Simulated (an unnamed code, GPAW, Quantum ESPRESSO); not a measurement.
# Monolayer T-CdBr2: surface electronic structure, part 8 of 8

Wanted: the bands by layer, the work function or ionisation potential, and valence spectra of monolayer T-CdBr2.

unnamed code, Quantum ESPRESSO 7.5 and GPAW 26.7.0; DFT, PBEsol, plane-wave PAW, default files, scalar-relativistic (the session's first sound run).

So far, gap on the k-mesh (eV): step 3 (relaxation, PBEsol) 3.31; step 5 (with spin–orbit coupling, PBEsol spin-orbit) 3.16; step 6 (Quantum ESPRESSO: self-consistent run) 3.29; step 10 (the same cell in GPAW, PBEsol, GPAW) 3.30; step 11 (GPAW with atomic orbitals, PBEsol, GPAW) 3.50.

## 12. Other settings

This step: DFT, PBEsol, plane-wave PAW, default files, scalar-relativistic; changed: crystal.symmetry = {"detect": false}, scf.n_extra_bands = 16 (unnamed code).

Some settings are changed to see whether the read-outs move.

File input.yaml:

```yaml
crystal:
  lattice:
    - [4.01849903, 0.0, 0.0]
    - [-2.009249515, 3.480122245, 0.0]
    - [0.0, 0.0, 18.1276609276]
  atoms:
    - { symbol: Br, position: [0.0, 0.0, 0.5841349849] }
    - { symbol: Cd, position: [0.3333333333, 0.6666666667, 0.5] }
    - { symbol: Br, position: [0.6666666667, 0.3333333333, 0.4158650151] }
  symmetry: { detect: false }
kpoints:
  mp_grid: { grid: [6, 6, 1] }
scf:
  occupations: { method: fermi_dirac, width: 0.02 }
  n_extra_bands: 16
hamiltonian:
  xc: pbesol
  pseudopotentials: { kind: paw }
output:
  forces: true
  write_potential: true
  volumetric_format: []
  dos:
    projected: true
    de: 0.05
    e_range: [-30, 12]
    method: { smearing: { sigma: 0.12, scheme: gaussian } }
```

Command:

```console
dft run input.yaml --threads 8 --pin off --max-ram 14336MiB --backend cpu --events-out ev --progress --plain --runs-dir out
```

Numbers of over 12 decimals in the logs are rounded to 6 here.

What it wrote:

```text
[...]
Crystal: 3 atoms, lattice volume = 253.513 Å³
Basis set: ecut = 420 eV, 4945 PW (Γ), exchange–correlation on 54×54×250 points (8 copies of the dense FFT grid, shifted against one another)
Bands: 33, of which v1, the nominal top of the filled ones, is band 17 counted from 1 (16 counted from 0)
Symmetry: 1 space group operations
k-points: 20 of 36 (time reversal used)
[...]
SCF iter   1: F=—  HF=-13659.563353 eV  |F-HF|=—  |Δ(HF+E_count)|=         —  Δρ=2.06e-3  dr2=1.05e-2  ethr=1.77e-3  ⟨swp⟩=7.8  Hψ=3845  notcnv=0  defer=52
[...]
SCF iter   6: F=-13659.560045 eV  HF=-13659.560045 eV  |F-HF|=4.13e-8  |Δ(HF+E_count)|=   2.00e-8  Δρ=5.07e-6  dr2=4.29e-8  ethr=2.94e-10  ⟨swp⟩=19.0  Hψ=6252  notcnv=0
SCF 1 converged in 6 iterations: F = -13659.560045 eV  dr2 = 4.29e-8
[...]
SCF converged after 6 iterations
Free energy (F): -13659.560045 eV
[...]
Internal energy: -13659.560045 eV  (E = F + TS)
E sigma→0 (E₀):  -13659.560045 eV
Fermi energy:    -1.738115 eV
[...]
--- Forces (eV/Å), atoms counted from 1 ---
  atom   1  Br     0.00000001    -0.00000032     0.02003177
  atom   2  Cd    -0.00000001     0.00000002    -0.00008488
  atom   3  Br     0.00000008     0.00000015    -0.01994512
  max |Σ_I F_I| component: 1.77e-6 eV/Å
--- Band table (eV; the first three rows and the last of 20) ---
  k-point 0: bands = [... 13 lower, -3.8538, -3.8538, -3.4118, -3.4118, -0.1002, 1.8236, 3.5899, 3.6499, ... 12 higher]
  k-point 1: bands = [... 13 lower, -4.1236, -4.0042, -3.9188, -3.4219, 0.5771, 2.6279, 3.5276, 3.9082, ... 12 higher]
  k-point 2: bands = [... 13 lower, -4.6282, -4.5949, -3.7167, -3.4697, 0.7257, 2.7311, 4.4705, 4.6600, ... 12 higher]
  k-point 19: bands = [... 13 lower, -4.8127, -4.7199, -3.6341, -3.4967, 0.4353, 2.7185, 4.7171, 4.8845, ... 12 higher]
```

Wall time 1.9 s (8 threads of Arm Neoverse V2, shared host); peak memory 0.67 GiB; 13 s of CPU time.

This step gave:

```yaml
free_energy: -13659.5600 eV
fermi_energy: -1.738 eV
symmetry_operations: 1
gap_on_the_k_mesh: 3.312 eV
share_of_occupied_states_in_no_projected_shell: 0.0078 of the occupied states in the window
ionisation_potential_upper_face: 7.263 eV
upper_vacuum_level_less_the_lowest_empty_level_kohn_sham_affinity: 3.951 eV
ionisation_potential_lower_face: 7.263 eV
```

Side by side:

| quantity | this run | base run | difference |
| --- | --- | --- | --- |
| ionisation potential, upper face (eV) | 7.2626 | 7.2627 | -1.0e-4 |
| upper vacuum level less the lowest empty level (Kohn–Sham affinity) (eV) | 3.9511 | 3.9512 | -1.0e-4 |
| gap on the k-mesh (eV) | 3.3115 | 3.3115 | 3.3e-5 |

The ionisation potential, upper vacuum level less the lowest empty level (Kohn–Sham affinity) and gap on the k-mesh move by 0.00 eV at most against the base run, and the converged energy is the same to the last digits.

## 13. One cell, several programs

Each program ran the same cell and functional with its own potentials and basis. Levels are from each run's zero of energy. The LCAO run uses a double-zeta polarised basis, which isn't converged: its levels can miss those of plane waves by tenths of an eV or more, filled ones included.

| quantity | unnamed code | QE | GPAW | GPAW LCAO |
| --- | --- | --- | --- | --- |
| ionisation potential, upper face (eV) | 7.26 | 7.25 | 7.26 | 7.27 |
| level at K (eV) | -3.44 | -3.46 | -3.46 | -3.48 |
| level at K (eV) | -2.18 | -2.19 | -2.19 | -2.19 |
| level at K (eV) | -1.81 | -1.83 | -1.82 | -1.83 |
| level at K (eV) | -0.34 | -0.35 | -0.35 | -0.33 |
| level at Γ (eV) | -2.96 | -2.97 | -2.96 | -2.94 |
| level at Γ (eV) | -0.63 | -0.65 | -0.65 | -0.60 |
| level at Γ (eV) | -0.44 | -0.46 | -0.46 | -0.44 |
| level at Γ (eV) | 0.00 | 0.00 | 0.00 | 0.00 |
| level at M (eV) | -1.40 | -1.42 | -1.42 | -1.43 |
| level at M (eV) | -1.31 | -1.32 | -1.32 | -1.30 |
| level at M (eV) | -0.22 | -0.22 | -0.22 | -0.19 |
| level at M (eV) | -0.09 | -0.09 | -0.09 | -0.09 |

## 14. Results

| Item | Value |
| --- | --- |
| ionisation potential | 7.26 eV |
| electron affinity (Kohn–Sham) | 3.95 eV |

What this shows: The valence top of monolayer T-CdBr2 lies 7.26 eV below the vacuum and the lowest empty level 3.95 eV without spin–orbit coupling (7.10 and 3.94 eV with it). The gap on the path is nearly direct (the least direct gap, at Γ, is within 0.03 eV). The scalar-relativistic gap is 0.53 eV wider than in the crystal as given, the usual direction, since the bands that disperse along the stacking narrow in few sheets; relaxation of the sheet may add to it. At 21.2 eV the valence spectrum has its highest listed peaks within 10.8 eV at 0.3 eV (Br 4p), 1.3 eV (Br 4p), 2.3 eV (Br 4p), 3.3 eV (Br 4p) and 6.6 eV (Cd 4d). At 1486.7 eV the valence spectrum has its highest listed peak within 13 eV at 6.6 eV (Cd 4d). The shell named is the one with most of the intensity, cross sections included, not always the one with most states there. In the main run, from 1486.7 eV towards hard X-rays the Br 4s share grows by 24 points, as its cross section falls more slowly with photon energy than those of the shells it gains on. With spin-orbit coupling on, the ionisation potential moves from 7.26 to 7.10 eV. The plane-wave programs agree on the ionisation potential, upper face to 0.01 eV. Over the 12 levels in this table, those of QE differ from the unnamed code's by 0.011 eV on average and 0.020 eV at most, matching each to the nearest level within 0.3 eV. Over the 12 levels in this table, those of GPAW differ from the unnamed code's by 0.009 eV on average and 0.017 eV at most, matching each to the nearest level within 0.3 eV. Over the 12 levels in this table, those of GPAW LCAO differ from the unnamed code's by 0.016 eV on average and 0.032 eV at most, matching each to the nearest level within 0.3 eV. The structure comes from a computed Materials Project entry, not from a measurement. The in-plane lattice is the parent's, not this functional's own, and band edges are sensitive to such strain. Semilocal functionals put filled localised shells such as Cd 4d too near the top of the filled states. The affinity uses the Kohn–Sham gap, which is too small, so the true affinity is lower and the true ionisation potential usually higher.

[Logs are printed without paths, hosts, clocks, repeated set-up lines and the standing remarks that a program may print on its own settings, such as how far it seeks lower states.]

[Hosts, paths, dates, database ids (printed as entryN), source tags and the programs' standing remarks are cut or masked in the printed files.]

[Maps of the electrostatic potential energy from the unnamed code leave out the sawtooth potential of an applied field or a dipole correction, so their vacuum need not be flat; work functions include it.]
